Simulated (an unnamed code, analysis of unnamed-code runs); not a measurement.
## Pt adatom (hollow) on monolayer HfS2

Question: how strongly does the Pt adatom (hollow) bind to monolayer HfS2, in which spin state, and does it put states into the gap? Model: a cell of 27 host atoms with 1 Pt put in, with vacuum above and below.

Program: the unnamed code. Level of theory: plane-wave PAW DFT, PBEsol; supercells relaxed in a periodic cell with vacuum, the primitive cell and the final single points with the Coulomb interaction cut along the normal. Results are calculated unless marked as measured.

Most raw output is cut from this account.

**1. The starting structure**

The cell holds 28 atoms: 9 Hf, 18 S and 1 Pt. Its edges and angles: a = 10.791 Å, b = 10.791 Å, c = 38.000 Å, α = 90.0°, β = 90.0°, γ = 120.0°. It derives from HfS2 (HfS2 monolayer (from P-3m1)), repeated 3×3×1. Vacuum lies along c. Nearest the centre at fractional (0.444, 0.556, 0.579): Pt28 at 0.00 Å, S5 at 2.59 Å, S17 at 2.59 Å, S14 at 2.59 Å, Hf4 at 3.64 Å, Hf13 at 3.64 Å, Hf1 at 3.64 Å, S8 at 4.43 Å.

Coordinates:

```xyz
28
Lattice="10.7913 0.0000 0.0000 -5.3957 9.3456 0.0000 0.0000 0.0000 38.0000" Properties=species:S:1:pos:R:3
Hf    1.7986    3.1152   19.0000
S     1.7986    1.0384   20.4457
S     0.0000    2.0768   17.5543
Hf    0.0000    6.2304   19.0000
S     0.0000    4.1536   20.4457
S    -1.7986    5.1920   17.5543
Hf   -1.7986    9.3456   19.0000
S    -1.7986    7.2688   20.4457
S    -3.5971    8.3072   17.5543
Hf    5.3957    3.1152   19.0000
S     5.3957    1.0384   20.4457
S     3.5971    2.0768   17.5543
Hf    3.5971    6.2304   19.0000
S     3.5971    4.1536   20.4457
S     1.7986    5.1920   17.5543
Hf    1.7986    9.3456   19.0000
S     1.7986    7.2688   20.4457
S     0.0000    8.3072   17.5543
Hf    8.9928    3.1152   19.0000
S     8.9928    1.0384   20.4457
S     7.1942    2.0768   17.5543
Hf    7.1942    6.2304   19.0000
S     7.1942    4.1536   20.4457
S     5.3957    5.1920   17.5543
Hf    5.3957    9.3456   19.0000
S     5.3957    7.2688   20.4457
S     3.5971    8.3072   17.5543
Pt    1.7985    5.1920   21.9894
```

The cell's shortest repeat is 10.8 Å.

**2. The perfect sheet**

One layer is cut from the bulk crystal and relaxed, atoms and in-plane cell, with the Coulomb interaction cut along the normal so that the layer doesn't feel its images.

Input file cell/input.yaml:

```yaml
crystal:
  lattice:
    - [3.639664, 0.0, 0.0]
    - [-1.819832, 3.152042, 0.0]
    - [0.0, 0.0, 26.858806]
  atoms:
    - { symbol: Hf, position: [1.0, 1.0, 0.5] }
    - { symbol: S, position: [0.6666667, 0.3333333, 0.5532192] }
    - { symbol: S, position: [0.3333333, 0.6666667, 0.4467808] }
  periodic: [true, true, false]
basis:
  ecutwfc: 420
  xc_grid: 2
hamiltonian:
  xc: pbesol
kpoints:
  mp_grid: { grid: [10, 10, 1] }
scf:
  occupations: { method: fermi_dirac, width: 0.02 }
  max_iter: 80
relax:
  f_tol: 0.005
  max_steps: 60
  cell: {}
output:
  forces: true
checkpoint:
  write: "../cell.run"
  compress: false
  write_wavefunctions: false
  write_every: 100000
```

The run is started by

```sh
$ dft run input.yaml --threads 4 --pin off --max-ram 9420MiB --backend cpu --events-out ev --progress --plain --runs-dir out
```

Wall time 14 s (4 threads of Arm Neoverse V1, shared host); peak memory 0.65 GiB.

The in-plane vectors went from 3.640 and 3.640 Å, as in the bulk, to 3.597 and 3.597 Å; the layer is 2.89 Å thick between its outer atoms.

**3. Does the sheet stay flat and symmetric?**

The defect-free supercell is relaxed from atoms displaced by 0.08 Å at random. A buckling or a charge-density wave of the sheet itself would otherwise be counted to the defect.

Input file pristine.relax/input.yaml:

```yaml
crystal:
  lattice:
    - [10.791330164, 0.0, 0.0]
    - [-5.395665082, 9.3455660626, 0.0]
    - [0.0, 0.0, 15.0]
  atoms:
    - { symbol: Hf, position: [0.3333333333, 0.3333333333, 0.5] }
    - { symbol: S, position: [0.2222222222, 0.1111111111, 0.5963780819] }
    - { symbol: S, position: [0.1111111111, 0.2222222222, 0.4036219181] }
    - { symbol: Hf, position: [0.3333333333, 0.6666666667, 0.5] }
[... 17 atom lines left out ...]
    - { symbol: Hf, position: [1.0, 0.6666666667, 0.5] }
    - { symbol: S, position: [0.8888888889, 0.4444444444, 0.5963780819] }
    - { symbol: S, position: [0.7777777778, 0.5555555556, 0.4036219181] }
    - { symbol: Hf, position: [1.0, 1.0, 0.5] }
    - { symbol: S, position: [0.8888888889, 0.7777777778, 0.5963780819] }
    - { symbol: S, position: [0.7777777778, 0.8888888889, 0.4036219181] }
basis:
  ecutwfc: 420
  xc_grid: 2
hamiltonian:
  xc: pbesol
kpoints:
  mp_grid: { grid: [2, 2, 1] }
scf:
  occupations: { method: fermi_dirac, width: 0.01 }
  max_iter: 80
output:
  forces: true
relax:
  f_tol: 0.015
  max_steps: 100
  random_displacement: { amplitude: 0.08, seed: 370 }
```

Run time: 98 s. Hardware: 4 threads; peak memory 5.1 GiB.

A first try of the k-points missed the dense mesh's energy by 78 meV an atom, so the mesh was refined. At a 2×2×1 Γ-centred mesh the symmetric supercell lies within 5 meV an atom of the primitive cell's dense mesh.

It returns to the energy of the symmetric cell, so the symmetric sheet is kept as the host.

**4. Band edges against the vacuum level**

With the interaction cut along the normal, the potential far from the sheet is the zero of energy, so band edges and defect states of different cells share one scale, as long as a cell has no dipole along the normal.

Input file host/input.yaml:

```yaml
crystal:
  lattice:
    - [3.5971100547, 0.0, 0.0]
    - [-1.7985550273, 3.1151886875, 0.0]
    - [0.0, 0.0, 38.0]
  atoms:
    - { symbol: Hf, position: [1.0, 1.0, 0.5] }
    - { symbol: S, position: [0.6666666667, 0.3333333333, 0.5380439797] }
    - { symbol: S, position: [0.3333333333, 0.6666666667, 0.4619560203] }
  periodic: [true, true, false]
basis:
  ecutwfc: 420
  xc_grid: 2
hamiltonian:
  xc: pbesol
kpoints:
  mp_grid: { grid: [6, 6, 1] }
  band_path: { path: [VBM, CBM], npoints: 1 }
scf:
  occupations: { method: fixed }
  max_iter: 80
output:
  forces: true
  eigenvalues: true
  write_potential: true
  volumetric_format: npy
```

Run time: 3.9 s. Hardware: 4 threads; peak memory 0.68 GiB.

The band edges were searched for over the zone, on the density of this mesh. The valence top lies 6.29 eV and the conduction bottom 5.20 eV below the vacuum level: a gap of 1.09 eV.

**5. Relaxing the neutral defect**

Atoms start from random displacements, so no symmetry is imposed. The relaxation runs in a plain periodic cell, 22 Å high against 38 Å with the cut-off, with 19 Å between the perfect sheet and its image; that is cheaper, but a defect with a dipole feels the field of its images there. Several total moments are run in turn (0 without spin polarisation, the others held), because an open shell can settle in more than one spin state.

Input file q0.relax_smeared/input.yaml:

```yaml
crystal:
  lattice:
    - [10.79133016, 0.0, 0.0]
    - [-5.39566508, 9.34556606, 0.0]
    - [0.0, 0.0, 22.0]
  atoms:
    - { symbol: Hf, position: [0.33333333, 0.33333333, 0.5] }
    - { symbol: S, position: [0.22222222, 0.11111111, 0.56571233] }
    - { symbol: S, position: [0.11111111, 0.22222222, 0.43428767] }
    - { symbol: Hf, position: [0.33333333, 0.66666667, 0.5] }
    - { symbol: S, position: [0.22222222, 0.44444444, 0.56571233] }
    - { symbol: S, position: [0.11111111, 0.55555556, 0.43428767] }
    - { symbol: Hf, position: [0.33333333, 1.0, 0.5] }
    - { symbol: S, position: [0.22222222, 0.77777778, 0.56571233] }
[... 16 atom lines left out ...]
    - { symbol: Hf, position: [1.0, 1.0, 0.5] }
    - { symbol: S, position: [0.88888889, 0.77777778, 0.56571233] }
    - { symbol: S, position: [0.77777778, 0.88888889, 0.43428767] }
    - { symbol: Pt, position: [0.444444, 0.555556, 0.63588282] }
basis:
  ecutwfc: 420
  xc_grid: 2
hamiltonian:
  xc: pbesol
kpoints:
  mp_grid: { grid: [2, 2, 1] }
scf:
  occupations: { method: fermi_dirac, width: 0.01 }
  max_iter: 80
output:
  forces: true
relax:
  f_tol: 0.02
  max_steps: 80
  random_displacement: { amplitude: 0.08, seed: 320 }
```

It took 4.5 min on 4 threads; peak memory 7.6 GiB.

In the next tables energies count from the displaced start, and moves from the positions in the input.

The steps of the relaxation:

```csv
step,energy less that of the first step (eV),largest force component (eV/Å)
1,0.0000,2.8519
2,-1.3998,2.8209
3,-2.1369,2.5133
4,-2.7340,1.8940
5,-3.1093,0.7409
6,-3.2016,0.1895
7,-3.2086,0.0318
8,-3.2089,0.0020
```

The atoms that moved most (Å, from the sites as typed, ahead of the random displacement, the mean shift of all atoms taken out):

```csv
atom,dx,dy,dz,length
Pt28,0.000,0.000,-0.986,0.986
S14,0.162,-0.093,0.118,0.221
S5,-0.162,-0.093,0.118,0.221
S17,0.000,0.187,0.118,0.221
Hf13,0.003,0.002,0.090,0.090
Hf4,-0.003,0.002,0.090,0.090
Hf1,0.000,-0.004,0.090,0.090
S15,0.000,0.000,0.057,0.057
```

The relaxed structure:

```xyz
28
Lattice="10.7913 0.0000 0.0000 -5.3957 9.3456 0.0000 0.0000 0.0000 22.0000" Properties=species:S:1:pos:R:3
Hf    1.7957    3.1090   11.0917
S     1.7954    1.0233   12.5001
S     0.0377    2.0783    9.5888
Hf   -0.0062    6.2295   11.0920
S    -0.1647    4.0575   12.5657
S    -1.7777    5.2226    9.5889
Hf   -1.7947    9.3470   11.0312
S    -1.8125    7.2724   12.5002
S    -3.6001    8.3046    9.5972
Hf    5.3946    3.1114   10.9678
S     5.4089    1.0449   12.4322
S     3.5534    2.0782    9.5888
Hf    3.5971    6.2295   11.0921
S     3.7557    4.0574   12.5658
S     1.7955    5.1894    9.6133
Hf    1.7954    9.3452   10.9675
S     1.7957    7.4528   12.5657
S    -0.0199    8.2671    9.5889
Hf    8.9880    3.1114   10.9676
S     8.9737    1.0450   12.4320
S     7.1911    2.0742    9.5268
Hf    7.1911    6.2196   11.0312
S     7.1912    4.1324   12.4322
S     5.3687    5.2225    9.5890
Hf    5.3856    9.3468   11.0312
S     5.4034    7.2723   12.5002
S     3.6109    8.2670    9.5888
Pt    1.7954    5.1893   13.0050
```

All neutral relaxations:

```csv
moment (μB),filling,outcome,structures computed,largest displacement from the input (Å),added thickness (Å),time
0,smeared,converged,8,0.99,0.59,4.5 min
2,smeared,converged,9,1.04,0.55,17 min
```

With the common shift of the atoms taken out, the largest displacement is 0.99 Å, and the sheet with its defect is 0.59 Å thicker than the perfect one.

The adatom ends 0.44 Å above the sheet's highest atom, with S5 at 2.31 Å, S17 at 2.31 Å, S14 at 2.31 Å and Hf4 at 2.83 Å nearest.

**6. Energies and states on the vacuum scale**

Single points with the cut-off give energies without the images along the normal, and levels against the vacuum; the images in the plane remain.

The cell differs from the one that the last finished run ended in (c 22.000 → 38.000 Å).

Input file q0.point.pbesol/input.yaml:

```yaml
crystal:
  lattice:
    - [10.79133016, 0.0, 0.0]
    - [-5.39566508, 9.34556606, 0.0]
    - [0.0, 0.0, 38.0]
  atoms:
    - { symbol: Hf, position: [0.3327339, 0.33266988, 0.50241442] }
    - { symbol: S, position: [0.22112315, 0.10949415, 0.53947585] }
[... 1 atom line left out ...]
    - { symbol: Hf, position: [0.33270936, 0.66656962, 0.50242205] }
    - { symbol: S, position: [0.20181884, 0.43416226, 0.54120354] }
[... 7 atom lines left out ...]
    - { symbol: Hf, position: [0.66662175, 0.66657481, 0.50242262] }
    - { symbol: S, position: [0.56510191, 0.43415338, 0.54120584] }
[... 2 atom lines left out ...]
    - { symbol: S, position: [0.56513291, 0.79746889, 0.54120334] }
[... 10 atom lines left out ...]
    - { symbol: Pt, position: [0.44400756, 0.55527165, 0.5527639] }
  periodic: [true, true, false]
basis:
  ecutwfc: 420
  xc_grid: 2
hamiltonian:
  xc: pbesol
kpoints:
  mp_grid: { grid: [2, 2, 1] }
scf:
  occupations: { method: fermi_dirac, width: 0.01 }
  max_iter: 80
output:
  forces: true
  eigenvalues: true
  eigenstates: { localisation: true }
  populations: true
checkpoint:
  write: "../q0.point.pbesol.run"
  compress: false
  write_wavefunctions: false
  write_every: 100000
```

Elapsed: 2.5 min, on 4 threads; peak memory 6.1 GiB; 9.7 min of CPU time.

With the cut-off the largest force on the relaxed structure is 0.007 eV/Å, so the structure stays at rest.

States next to the filling edge at the first k-point, on the run's own zero (eigenstates.tsv). The participation number counts the atoms that a state is spread over, of 28; bands count from 0.

```csv
spin,band,energy (eV),occupation,participation,largest share on,share
both,174,-7.022,2.00,15.0,Pt28,0.11
both,175,-7.021,2.00,15.0,Pt28,0.11
both,176,-6.693,2.00,12.2,Pt28,0.21
both,177,-6.693,2.00,12.2,Pt28,0.21
both,178,-5.858,2.00,13.4,Pt28,0.19
both,179,-5.858,2.00,13.4,Pt28,0.19
both,180,-5.085,0.00,18.2,Hf10,0.10
both,181,-4.943,0.00,16.8,Hf1,0.11
both,182,-4.943,0.00,16.8,Hf4,0.11
both,183,-4.869,0.00,19.2,Hf7,0.08
both,184,-4.675,0.00,20.6,Hf19,0.09
```

Under PBEsol at the first k-point of a 2×2×1 Γ-centred mesh, the highest filled state is spread over 13 of 28 atoms, and the lowest empty one, 0.77 eV above it, is spread over 18 of 28 atoms.

Valence electrons by atom (Löwdin), nearest atoms first, with the excess over far atoms of the same element, which can also hold differences between inequivalent host sites (the log counts sites from 0):

```csv
atom,distance from the centre (Å),electrons,excess
Pt28,0.98,17.619,-
S17,2.67,6.218,-0.054
S14,2.67,6.218,-0.054
S5,2.68,6.218,-0.054
Hf13,3.56,25.366,0.074
Hf4,3.57,25.365,0.074
Hf1,3.57,25.365,0.074
S15,4.38,6.305,0.033
```

Formation energy from total energies, with Pt (fcc) as references:

```csv
total moment (μB),formation energy (eV)
0,1.08
2,1.99
```

**7. Results**

```yaml
valence_top_of_the_perfect_sheet_below_vacuum: 6.29 eV
gap_of_the_perfect_sheet_pbesol: 1.09 eV
largest_displacement_common_shift_taken_out: 0.99 Å
height_of_the_adatom_over_the_sheet_s_highest_atom: 0.44 Å
shortest_bond_of_the_adatom: S 2.31 Å
formation_energy_elements_as_references_pbesol: 1.08 eV
moment_of_the_lowest_state_among_those_obtained: 0 μB
```

Under PBEsol the neutral adatom costs 1.08 eV against the perfect sheet and the elements' reference phases, lowest with the moment held at 0 μB; the state with 2 μB lies 0.91 eV higher. A positive value against the bulk element means that adatoms would rather gather into the element's own phase than spread over the sheet. Limits: the images lie 10.8 Å apart in the plane; semilocal functionals make the gap too small and spread bound carriers; Kohn–Sham levels are not transition levels, and excitons, strong in sheets, are left out; spin–orbit coupling, which matters for the heavy atoms here, is left out; a free-standing sheet, no substrate.

[Logs are printed without paths, hosts, clocks, repeated set-up lines and the standing remarks that a program may print on its own settings, such as how far it seeks lower states.]

[Hosts, paths, dates, database ids (printed as entryN), source tags and the programs' standing remarks are cut or masked in the printed files.]

[Maps of the electrostatic potential energy from the unnamed code leave out the sawtooth potential of an applied field or a dipole correction, so their vacuum need not be flat.]
